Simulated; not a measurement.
**SiO2 with N on a O site: unfolded bands**

Aim: the bands of SiO2 with N on a O site unfolded onto the small cell's zone, to see what the defect does to them.

Calculated with an electronic-structure code; DFT, r2SCAN, plane-wave PAW, default files, scalar-relativistic.

**1. The host crystal**

It takes space group I-42d (No. 122, tetragonal). The conventional cell has a = 4.748 Å, b = 4.748 Å, c = 7.488 Å, α = 90.00°, β = 90.00°, γ = 90.00°. Nearest to Si lie 4 O at 1.62 Å. O has 2 Si at 1.62 Å nearest. Farther neighbours and most contacts between anions are not listed.

**2. The host crystal**

The perfect host is the reference for the supercell.

Contents of input.yaml:

```yaml
crystal:
  lattice:
    - [-2.37405, 2.37405, 3.744]
    - [2.37405, -2.37405, 3.744]
    - [2.37405, 2.37405, -3.744]
  atoms:
    - { symbol: Si, position: [0.75, 0.25, 0.5] }
    - { symbol: Si, position: [0.0, 0.0, 0.0] }
    - { symbol: O, position: [0.875, 0.00162, 0.62662] }
    - { symbol: O, position: [0.75162, 0.125, 0.12662] }
    - { symbol: O, position: [0.375, 0.24838, 0.37338] }
    - { symbol: O, position: [0.99838, 0.625, 0.87338] }
kpoints:
  mp_grid: { grid: [8, 8, 8] }
scf:
  occupations: { method: fermi_dirac, width: 0.02 }
  n_extra_bands: 4
hamiltonian:
  xc: r2scan
  pseudopotentials: { kind: paw }
output:
  forces: true
  stress: true
```

Launch:

```bash
> dft run input.yaml --threads 4 --pin off --max-ram 10240MiB --backend cpu --events-out ev --progress --plain --runs-dir out
```

Numbers of over 12 decimals in the logs are rounded to 6 here.

The program printed:

```text
scf.n_extra_bands = 4 over 16 filled bands (N_el = 32.0): the run solves 20 bands
Engine: dft, aarch64-unknown-linux-gnu
Pseudopotentials: kind: paw
Pseudopotential: Si, paw, valence charge 4, recommended cutoff 500 eV (meta_gga), Si.paw
Pseudopotential: O, paw, valence charge 6, recommended cutoff 500 eV (meta_gga), O.paw
Functional definition: r2SCAN
  parameter k0 = 0.174
  parameter k1 = 0.065
  parameter a1 = 4.9479
  exchange = r2scan_x(k0 = k0, k1 = k1, a1 = a1)
  correlation = r2scan_c
Crystal: 6 atoms, lattice volume = 84.406 Å³
Basis set: ecut = 500 eV, 2141 PW (Γ), exchange–correlation on 160×160×160 points (64 copies of the dense FFT grid, shifted against one another)
Bands: 20, of which v1, the nominal top of the filled ones, is band 16 counted from 1 (15 counted from 0)
Symmetry: 8 space group operations
Space group: I-42d (ITA 122), of the structure as read, at distance tolerance 4.4e-5 Å
k-points: 59 of 512 (time reversal used)
Non-local potential: Si, projectors of the file, l = 0: 2, l = 1: 2, l = 2: 2
Non-local potential: O, projectors of the file, l = 0: 2, l = 1: 2, l = 2: 1
PAW form: soft (Blöchl's): semilocal exchange-correlation on the pseudo side does not see the compensation charge
PAW frozen core: Si, regenerated for the run's functional (the file was generated under x = pbe(κ = 0.804, μ = 0.219515), c = pbe(β = 0.066725))
PAW frozen core: O, regenerated for the run's functional (the file was generated under x = pbe(κ = 0.804, μ = 0.219515), c = pbe(β = 0.066725))
PAW one-centre angular grid: Si, 302 points (default); XC on 160 Gauss nodes
PAW one-centre angular grid: O, 302 points (default); XC on 160 Gauss nodes
Initial density: superposition of atomic densities (neutral atoms: chi_scale 0, normalization atom), corrected by the library's trained network
Initial wavefunctions: pseudopotential atomic-orbital guess
Functional: x = r2scan, c = r2scan; τ floored in thin density (d = 2e-4 eV/Å³)
SCF iter   1: F=—  HF=-3559.947651 eV  |F-HF|=—  |Δ(HF+E_count)|=         —  Δρ=7.39e-3  dr2=4.69e-2  dr2_τ=5.22e-1  ethr=1.77e-3  ⟨swp⟩=7.3  Hψ=7048  notcnv=0
preconditioner: auto → none  [insulator: Δε(μ)=6.738 eV  Ē_g=17.223 eV  σ=0.020 eV  W_gap=1.00  n_scr=14 (ndim 8)  ℏωp=22.9 eV  f_vac=0.207  D(μ)=0.00/eV (n_scr^D=0)  ε∞_Penn≈2.8]
SCF iter   2: F=—  HF=-3560.112061 eV  |F-HF|=—  |Δ(HF+E_count)|=   1.64e-1  Δρ=4.59e-3  dr2=6.75e-3  dr2_τ=1.60e-3  ethr=1.47e-4  ⟨swp⟩=3.0  Hψ=3068  notcnv=0
SCF iter   3: F=—  HF=-3560.111790 eV  |F-HF|=—  |Δ(HF+E_count)|=   2.71e-4  Δρ=1.62e-3  dr2=1.14e-3  dr2_τ=1.14e-4  ethr=2.11e-5  ⟨swp⟩=3.0  Hψ=2360  notcnv=0
SCF iter   4: F=—  HF=-3560.111750 eV  |F-HF|=—  |Δ(HF+E_count)|=   4.02e-5  Δρ=2.34e-4  dr2=3.00e-5  dr2_τ=3.33e-6  ethr=3.55e-6  ⟨swp⟩=2.1  Hψ=2078  notcnv=0
SCF iter   5: F=—  HF=-3560.111741 eV  |F-HF|=—  |Δ(HF+E_count)|=   9.71e-6  Δρ=4.86e-5  dr2=9.61e-7  dr2_τ=1.16e-7  ethr=9.38e-8  ⟨swp⟩=2.0  Hψ=2074  notcnv=0
SCF iter   6: F=-3560.111741 eV  HF=-3560.111741 eV  |F-HF|=1.12e-8  |Δ(HF+E_count)|=   6.05e-7  Δρ=9.03e-6  dr2=4.51e-8  dr2_τ=2.19e-9  ethr=3.13e-10  ⟨swp⟩=5.0  Hψ=4923  notcnv=0
SCF 1 converged in 6 iterations: F = -3560.111741 eV  dr2 = 4.51e-8
  greatest PAW one-centre occupation: 0.870 electrons in one spin orbital (limit 2), on the O atom at site 5 (counted from 0), in its partial waves of l = 0
SCF converged after 6 iterations
Free energy (F): -3560.111741 eV
Harris-Foulkes:  -3560.111741 eV  (|F-HF|=1.12e-8)
Internal energy: -3560.111741 eV  (E = F + TS)
E sigma→0 (E₀):  -3560.111741 eV
Fermi energy:    4.079950 eV
--- Per-component energies (eV) ---
  E_band       = -194.881803
  E_kinetic    = 808.787003
  E_local      = -2199.943467  (includes V_loc(G=0)·N_el)
  E_nonlocal   = 235.679619
  E_hartree    = 807.621408
  E_xc         = -399.993204
  E_vxc        = -529.635194  (∫ρ·V_xc dr)
  E_paw        = -1683.286321  (= ΣΔE_a)
  E_vpaw       = -158.479977  (= ΣTr[D̂ρ^β])
  E_aug_tail   = 0.004133  (compensation charges beyond the density's cutoff)
  E_vtau       = 33.469708  (kinetic-family band-sum trace: ∫τ·v_τ [+ j·A + Jᵃ·Aᵃ] dr)
  E_ewald      = -1128.700283
  E_core_change = -0.280630  (= ΣΔE_core)
  E_smearing   = -0.000000  (= −TS)
  E_closure    = -0.000000  (closes the sum)
  Σ components = -3560.111741   (vs F -3560.111741, Δ=0.00e0)
--- Forces (eV/Å), atoms counted from 1 ---
  atom   1  Si     0.00000000     0.00000000     0.00000000
  atom   2  Si     0.00000000    -0.00000000     0.00000000
  atom   3  O      0.19265445     0.00000000    -0.00000000
  atom   4  O     -0.00000000     0.19265445     0.00000000
  atom   5  O     -0.19265445     0.00000000     0.00000000
  atom   6  O     -0.00000000    -0.19265445    -0.00000000
  max |Σ_I F_I| component: 3.64e-17 eV/Å
--- Stress (GPa, compression-positive) ---
       -0.637474       0.000000       0.000000
        0.000000      -0.637474       0.000000
        0.000000       0.000000      -2.680890
  P = ⅓ Tr σ = -1.3186 GPa (-13.186 kbar)
```

Run time: 4.5 s. Hardware: 4 threads of Arm Neoverse V2, shared host; peak memory 0.66 GiB.

The column dr2 measures how far the density is from self-consistency, as an energy; F and HF (Harris–Foulkes) agree once it is small.

This step gave:

| Item | Value |
| --- | --- |
| free energy | -3560.1117 eV |
| Fermi energy | 4.080 eV |
| gap by band count | 6.696 eV |
| symmetry operations | 8 |
| pressure | -1.319 GPa |

The largest force, 0.19 eV/Å, shows that the atoms would still move at this level, mesh and basis.

**3. Relaxation**

System of this step: Si8NO15. The cell holds 24 atoms: 8 Si, 15 O and 1 N. Cell: a = 5.029 Å, b = 8.389 Å, c = 8.389 Å, α = 106.3°, β = 86.3°, γ = 86.3°. It derives from SiO2. How the cell was made: dopant; site: O; dopant: N. Nearest the centre at fractional (0.312, 0.001, 0.938): N18 at 0.00 Å, Si2 at 1.62 Å, Si6 at 1.62 Å, O14 at 2.65 Å, O22 at 2.65 Å, O16 at 2.65 Å, O11 at 2.65 Å, O10 at 2.65 Å.

Atoms near a foreign or missing neighbour move off the ideal sites, so they are relaxed first.

Contents of input.yaml:

```yaml
crystal:
  lattice:
    - [2.37405, 2.37405, 3.744]
    - [-7.12215, 2.37405, 3.744]
    - [2.37405, -7.12215, 3.744]
  atoms:
    - { symbol: Si, position: [0.5, 0.625, 0.375] }
    - { symbol: Si, position: [0.5, 0.125, 0.875], spin: 0.3 }
    - { symbol: Si, position: [0.0, 0.125, 0.375] }
    - { symbol: Si, position: [0.0, 0.625, 0.875] }
    - { symbol: Si, position: [0.0, 0.5, 0.5] }
    - { symbol: Si, position: [0.0, 0.0, 0.0], spin: 0.3 }
    - { symbol: Si, position: [0.5, 0.0, 0.5] }
    - { symbol: Si, position: [0.5, 0.5, 0.0] }
    - { symbol: O, position: [0.43831, 0.62419, 0.1875] }
    - { symbol: O, position: [0.43831, 0.12419, 0.6875], spin: 0.3 }
    - { symbol: O, position: [0.93831, 0.12419, 0.1875], spin: 0.3 }
    - { symbol: O, position: [0.93831, 0.62419, 0.6875] }
    - { symbol: O, position: [0.43831, 0.8125, 0.49919] }
    - { symbol: O, position: [0.43831, 0.3125, 0.99919], spin: 0.3 }
    - { symbol: O, position: [0.93831, 0.3125, 0.49919] }
    - { symbol: O, position: [0.93831, 0.8125, 0.99919], spin: 0.3 }
    - { symbol: O, position: [0.31169, 0.50081, 0.4375] }
    - { symbol: "N", position: [0.31169, 0.00081, 0.9375], spin: 0.3 }
    - { symbol: O, position: [0.81169, 0.00081, 0.4375] }
    - { symbol: O, position: [0.81169, 0.50081, 0.9375] }
    - { symbol: O, position: [0.81169, 0.5625, 0.37581] }
    - { symbol: O, position: [0.81169, 0.0625, 0.87581], spin: 0.3 }
    - { symbol: O, position: [0.31169, 0.0625, 0.37581] }
    - { symbol: O, position: [0.31169, 0.5625, 0.87581] }
magnetization:
  spin_polarized: true
kpoints:
  mp_grid: { grid: [4, 4, 4] }
scf:
  occupations: { method: fermi_dirac, width: 0.02 }
  n_extra_bands: 18
hamiltonian:
  xc: r2scan
  pseudopotentials: { kind: paw }
output:
  forces: true
relax:
  f_tol: 0.04
  max_steps: 40
```

The program printed:

```text
Warning: the band count 82 (scf.n_extra_bands) hosts the net moment |M| = 2.4000 μB (N_el = 127) but caps the reachable moment at 2·n_bands − N_el = 37.0000 μB, below the 89 bands that the automatic rule leaves for it — a moment growing past the seed, or the majority channel's smearing tail, pins there with fewer empty majority states than that count leaves; raise or omit scf.n_extra_bands unless the cap is intended
[...]
Crystal: 24 atoms, lattice volume = 337.626 Å³
Basis set: ecut = 500 eV, 8585 PW (Γ), exchange–correlation on 160×256×256 points (64 copies of the dense FFT grid, shifted against one another)
Bands: 82, of which v1, the nominal top of the filled ones, is band 64 counted from 1 (63 counted from 0)
Symmetry: 1 space group operations
[...]
k-points: 36 of 64 (time reversal used)
[...]
Starting moments: Σ|m| = 2.4 μB on 8 of 24 sites
[...]
SCF iter   1: F=—  HF=-14063.901768 eV  |F-HF|=—  |Δ(HF+E_count)|=         —  Δρ=6.77e-2 (↑5.62e-2 ↓6.77e-2)  dr2=5.58e1  dr2_τ=1.63e0  dr2_m=4.31e-1  M=0.228 μB ∫|m|=0.436 μB  β_m=0.30  ethr=3.10e-3  ⟨swp⟩=7.0  Hψ=27589  notcnv=0  defer=78
[...]
spin=Collinear: Kerker preconditioning applied to the charge; magnetization (m = ρ↑ − ρ↓) channel mixes plain (no charge-response kernel on spin).
SCF iter   2: F=—  HF=-14055.099500 eV  |F-HF|=—  |Δ(HF+E_count)|=    8.80e0  Δρ=3.87e-2 (↑3.50e-2 ↓3.87e-2)  dr2=1.73e1  dr2_τ=2.22e-1  dr2_m=3.14e-1  M=1.000 μB ∫|m|=1.077 μB  β_m=0.30  ethr=3.10e-3  ⟨swp⟩=3.0  Hψ=12049  notcnv=0  defer=960  κ⁻¹=1.0e0(r=1)
[...]
spin=Collinear: Resta preconditioning applied to the charge; magnetization (m = ρ↑ − ρ↓) channel mixes plain (no charge-response kernel on spin).
SCF iter   3: F=—  HF=-14052.871621 eV  |F-HF|=—  |Δ(HF+E_count)|=    2.23e0  Δρ=2.09e-2 (↑1.81e-2 ↓2.09e-2)  dr2=3.21e0  dr2_τ=8.63e-2  dr2_m=2.39e-1  M=1.000 μB ∫|m|=1.084 μB  β_m=0.30  ethr=3.10e-3  ⟨swp⟩=3.8  Hψ=10162  notcnv=0  defer=960  κ⁻¹=1.7e-1(r=2)
[...]
SCF iter   8: F=—  HF=-14053.660191 eV  |F-HF|=—  |Δ(HF+E_count)|=   3.39e-2  Δρ=3.19e-3 (↑3.19e-3 ↓3.03e-3)  dr2=7.79e-4  dr2_τ=4.23e-4  dr2_m=2.97e-2  M=1.000 μB ∫|m|=1.102 μB  β_m=1.20  ethr=6.66e-6  ⟨swp⟩=3.1  Hψ=9818  notcnv=0  defer=930
[...]
spin-set hold released at iteration 8 (site moments contracting): the magnetisation degrees of freedom join the quasi-Newton model from the next iteration; the mixer history was flushed
SCF iter   9: F=—  HF=-14053.700416 eV  |F-HF|=—  |Δ(HF+E_count)|=   4.02e-2  Δρ=6.97e-4 (↑3.88e-4 ↓6.97e-4)  dr2=3.01e-3  dr2_τ=1.79e-4  dr2_m=5.48e-4  M=1.000 μB ∫|m|=1.108 μB  β_m=1.20  ethr=6.13e-7  ⟨swp⟩=3.9  Hψ=16026  notcnv=0  defer=930  κ⁻¹=1.0e0(r=1)
[...]
SCF iter  14: F=-14053.708168 eV  HF=-14053.708158 eV  |F-HF|=1.03e-5  |Δ(HF+E_count)|=   1.82e-5  Δρ=4.62e-5 (↑3.91e-5 ↓4.62e-5)  dr2=1.40e-5  dr2_τ=8.93e-8  dr2_m=1.83e-7  M=1.000 μB ∫|m|=1.095 μB  ethr=3.15e-8  ⟨swp⟩=4.0  Hψ=16950  notcnv=0
SCF 1 converged in 14 iterations: F = -14053.708168 eV  dr2 = 1.40e-5
[...]
relax step   1: F+E_penalty+E_count = -14053.70816834 eV  Δ(F+E_penalty+E_count) = +0.000e0 eV  max|allowed force component| = 1.846e0 eV/Å  Δτ_max = 0.0000 Å  (14 SCF iters, dr2 threshold 4.00e-5 eV, accepted)
[...]
Starting moments: Σ|m| = 2.4 μB on 8 of 24 sites; this step starts from the density that it was given
[...]
iter 1 solved again at ethr=1.57e-5 eV; its pass at ethr=3.10e-3 eV (dr2=2.00e-2 eV) is discarded
[...]
SCF iter   5: F=-14053.841659 eV  HF=-14053.841642 eV  |F-HF|=1.64e-5  |Δ(HF+E_count)|=   6.64e-5  Δρ=9.51e-5 (↑8.36e-5 ↓9.51e-5)  dr2=6.56e-5  dr2_τ=8.96e-7  dr2_m=1.04e-6  M=1.000 μB ∫|m|=1.095 μB  ethr=7.87e-8  ⟨swp⟩=2.9  Hψ=19356  notcnv=0
SCF 2 converged in 5 iterations: F = -14053.841659 eV  dr2 = 6.56e-5
[...]
relax step   2: F+E_penalty+E_count = -14053.84165860 eV  Δ(F+E_penalty+E_count) = -1.335e-1 eV  max|allowed force component| = 1.112e0 eV/Å  Δτ_max = 0.0290 Å  (5 SCF iters, dr2 threshold 1.00e-4 eV, accepted)
SCF iter   1: F=—  HF=-14053.909004 eV  |F-HF|=—  |Δ(HF+E_count)|=         —  Δρ=3.54e-3 (↑2.53e-3 ↓3.54e-3)  dr2=5.29e-2  dr2_τ=1.04e-1  dr2_m=8.18e-3  M=1.000 μB ∫|m|=1.102 μB  β_m=1.20  ethr=4.88e-4  ⟨swp⟩=4.5  Hψ=14389  notcnv=0  defer=976
[...]
SCF iter   6: F=-14053.935541 eV  HF=-14053.935516 eV  |F-HF|=2.45e-5  |Δ(HF+E_count)|=   6.88e-5  Δρ=9.53e-5 (↑8.36e-5 ↓9.53e-5)  dr2=7.06e-5  dr2_τ=7.64e-7  dr2_m=5.28e-7  M=1.000 μB ∫|m|=1.094 μB  ethr=6.08e-8  ⟨swp⟩=2.4  Hψ=19281  notcnv=0
SCF 3 converged in 6 iterations: F = -14053.935541 eV  dr2 = 7.06e-5
relax step   3: F+E_penalty+E_count = -14053.93554089 eV  Δ(F+E_penalty+E_count) = -9.388e-2 eV  max|allowed force component| = 3.352e-1 eV/Å  Δτ_max = 0.0519 Å  (6 SCF iters, dr2 threshold 7.72e-5 eV, accepted)
[...]
relax step   4: F+E_penalty+E_count = -14053.93518011 eV  Δ(F+E_penalty+E_count) = +3.608e-4 eV  max|allowed force component| = 4.267e-1 eV/Å  Δτ_max = 0.1642 Å  (9 SCF iters, dr2 threshold 1.02e-5 eV, rejected (line search))
[...]
relax step   5: F+E_penalty+E_count = -14053.96594650 eV  Δ(F+E_penalty+E_count) = -3.041e-2 eV  max|allowed force component| = 7.373e-2 eV/Å  Δτ_max = 0.0821 Å  (11 SCF iters, accepted)
SCF iter   1: F=—  HF=-14053.942950 eV  |F-HF|=—  |Δ(HF+E_count)|=         —  Δρ=3.31e-3 (↑2.63e-3 ↓3.31e-3)  dr2=5.58e-2  dr2_τ=1.96e-1  dr2_m=4.35e-3  M=1.000 μB ∫|m|=1.100 μB  β_m=1.20  ethr=5.79e-4  ⟨swp⟩=4.6  Hψ=13726  notcnv=0  defer=976
[...]
SCF iter  10: F=-14053.969791 eV  HF=-14053.969791 eV  |F-HF|=8.94e-8  |Δ(HF+E_count)|=   1.52e-7  Δρ=2.96e-6 (↑2.96e-6 ↓2.64e-6)  dr2=7.06e-8  dr2_τ=8.88e-10  dr2_m=4.42e-10  M=1.000 μB ∫|m|=1.095 μB  ethr=7.87e-11  ⟨swp⟩=4.0  Hψ=17722  notcnv=0
SCF 6 converged in 10 iterations: F = -14053.969791 eV  dr2 = 7.06e-8
relax step   6: F+E_penalty+E_count = -14053.96979143 eV  Δ(F+E_penalty+E_count) = -3.845e-3 eV  max|allowed force component| = 2.187e-2 eV/Å  Δτ_max = 0.0581 Å  (10 SCF iters, accepted)
[...]
SCF iter   2: F=-14053.969791 eV  HF=-14053.969791 eV  |F-HF|=5.72e-8  |Δ(HF+E_count)|=   3.70e-8  Δρ=2.08e-6 (↑2.08e-6 ↓1.91e-6)  dr2=4.36e-8  dr2_τ=4.38e-10  dr2_m=7.41e-11  M=1.000 μB ∫|m|=1.095 μB  ethr=5.56e-11  ⟨swp⟩=2.9  Hψ=12543  notcnv=0
SCF 7 converged in 2 iterations: F = -14053.969791 eV  dr2 = 4.36e-8
SCF converged after 2 iterations
Stability not checked: this state was not tested for a lower state beside it, because the mixer in use, unlike msr1, does not test its closes by its own steps (another_mixer; see scf.mixing.algorithm and scf.lower_state_search)
Magnetization: 1.0000 μB (64.0000 up, 63.0000 down)
Absolute magnetization: 1.0973 μB (∫|ρ↑−ρ↓|, with the PAW one-centre terms)
[...]
Per-site moments (μB) at R_I (Å): [(-2.0706108791254618e-5, 0.665288), (-0.00206635, 0.665807), (5.69220193328288e-6, 0.665244), (8.358011561944223e-6, 0.664508), (-2.924801696916608e-6, 0.664975), (-0.00234043, 0.666147), (-1.1670480291994974e-5, 0.664989), (0.000281672, 0.664319), (4.80542652380469e-6, 0.665478), (0.031546, 0.665805), (0.030355, 0.665244), (0.000190784, 0.664975), (0.000337718, 0.664989), (0.00831445, 0.665820), (0.000260658, 0.665686), (0.00426124, 0.664843), (1.5021262804720064e-5, 0.665288), (0.544525, 0.702469), (0.00114212, 0.665814), (0.00012829, 0.664366), (-8.169425704170199e-7, 0.666039), (0.012725, 0.666509), (0.000683851, 0.665497), (0.000402381, 0.664319)]
Free energy (F): -14053.969791 eV
[...]
Internal energy: -14053.969791 eV  (E = F + TS)
E sigma→0 (E₀):  -14053.969791 eV
Fermi energy:    2.757330 eV
[...]
--- Forces (eV/Å), atoms counted from 1 ---
  atom   1  Si    -0.00088826    -0.00870123    -0.00087913
  atom   2  Si     0.01575158     0.00080442     0.00507350
  atom   3  Si    -0.00225080     0.00123633     0.02083838
  atom   4  Si     0.00325528    -0.00601327    -0.02187221
  atom   5  Si    -0.00547967     0.01461629    -0.01411879
  atom   6  Si     0.00212993     0.00767426     0.00695387
  atom   7  Si    -0.00266203    -0.00059509    -0.00613203
  atom   8  Si     0.01338166    -0.00442867    -0.00226381
  atom   9  O     -0.00121121     0.00819557     0.00472547
  atom  10  O      0.00237616    -0.00580816    -0.00885358
  atom  11  O      0.00002479     0.01126934    -0.00624159
  atom  12  O      0.00277973    -0.00939327     0.00989858
  atom  13  O     -0.00388322    -0.00486343    -0.00049873
  atom  14  O     -0.00647382     0.00681870     0.00629231
  atom  15  O      0.00218112    -0.00558827     0.00190413
  atom  16  O     -0.00435038     0.00852430     0.00014597
  atom  17  O     -0.00003087    -0.00349147     0.00547029
  atom  18  N      0.01053426    -0.00617507     0.00099115
  atom  19  O     -0.00187931     0.00273477    -0.00480779
  atom  20  O     -0.00588843     0.00447381     0.00667145
  atom  21  O      0.00046006     0.00293522     0.00442693
  atom  22  O     -0.01082101    -0.01205594    -0.00894402
  atom  23  O     -0.00074522     0.00392718    -0.00597243
  atom  24  O     -0.00628818    -0.00618892     0.00725699
  max |Σ_I F_I| component: 9.26e-5 eV/Å
--- Relaxed structure (6 steps of the walk, 5 accepted, 0 SCFs on fresh bases) ---
  F+E_penalty+E_count = -14053.96979143 eV   max|allowed force component| = 2.187e-2 eV/Å
  atoms:
    - { symbol: Si, position: [0.500359, 0.621628, 0.373377] }
    - { symbol: Si, position: [0.511029, 0.130761, 0.877588] }
    - { symbol: Si, position: [0.00959116, 0.121241, 0.378277] }
    - { symbol: Si, position: [-0.017456, 0.629785, 0.872048] }
    - { symbol: Si, position: [-0.00118332, 0.496249, 0.496997] }
    - { symbol: Si, position: [-0.000311943, 0.00169322, 0.000335823] }
    - { symbol: Si, position: [0.509685, -0.00475918, 0.501563] }
    - { symbol: Si, position: [0.485758, 0.505982, 0.000183403] }
    - { symbol: O, position: [0.433750, 0.625946, 0.189028] }
    - { symbol: O, position: [0.446403, 0.117772, 0.688615] }
    - { symbol: O, position: [0.952631, 0.118741, 0.190656] }
    - { symbol: O, position: [0.933688, 0.622588, 0.681815] }
    - { symbol: O, position: [0.450039, 0.808094, 0.499051] }
    - { symbol: O, position: [0.431325, 0.317556, 0.997303] }
    - { symbol: O, position: [0.946029, 0.308952, 0.499172] }
    - { symbol: O, position: [0.910214, 0.817600, 0.990265] }
    - { symbol: O, position: [0.308224, 0.500218, 0.435290] }
    - { symbol: N, position: [0.332024, -0.00998572, 0.939939] }
    - { symbol: O, position: [0.819685, -0.00146284, 0.440198] }
    - { symbol: O, position: [0.792767, 0.506765, 0.932686] }
    - { symbol: O, position: [0.808399, 0.552806, 0.371124] }
    - { symbol: O, position: [0.827170, 0.083281, 0.882629] }
    - { symbol: O, position: [0.319500, 0.059295, 0.380428] }
    - { symbol: O, position: [0.290683, 0.569257, 0.881431] }
```

Elapsed: 8.5 min, on 4 threads; peak memory 2.8 GiB.

Step by step:

```tsv
step	energy less that of the first step (eV)	largest force component (eV/Å)
1	0.0000	1.8464
2	-0.1335	1.1116
3	-0.2274	0.3352
4	-0.2270	0.4268
5	-0.2578	0.0737
6	-0.2616	0.0219
```

Relaxation step 4 was tried and not accepted.

The atoms that moved most (Å):

```tsv
atom	dx	dy	dz	length
O22	-0.095	0.038	0.161	0.191
O16	-0.124	0.009	-0.120	0.173
N18	0.131	0.005	0.045	0.139
O20	-0.099	0.003	-0.067	0.119
O24	-0.085	-0.074	-0.032	0.117
Si4	-0.083	-0.009	-0.058	0.102
O11	0.080	-0.001	0.045	0.092
Si8	-0.076	-0.021	-0.030	0.084
```

This step gave:

- free energy: -14053.9698 eV
- Fermi energy: 2.757 eV
- gap by band count: 1.775 eV
- magnetization: 1 μB
- absolute magnetization: 1.097 μB
- symmetry operations: 1

The relaxation ends 11 meV an atom lower, with a largest force component of 0.022 eV/Å.

(Part 1 of 3 ends here.)

[Logs are printed without paths, hosts, clocks, repeated set-up lines and the standing remarks that a program may print on its own settings, such as how far it seeks lower states.]

[Hosts, paths, dates, database ids (printed as entryN), source tags and the programs' standing remarks are cut or masked in the printed files.]

[Maps of the electrostatic potential energy from the program leave out the sawtooth potential of an applied field or a dipole correction, so their vacuum need not be flat; work functions include it.]
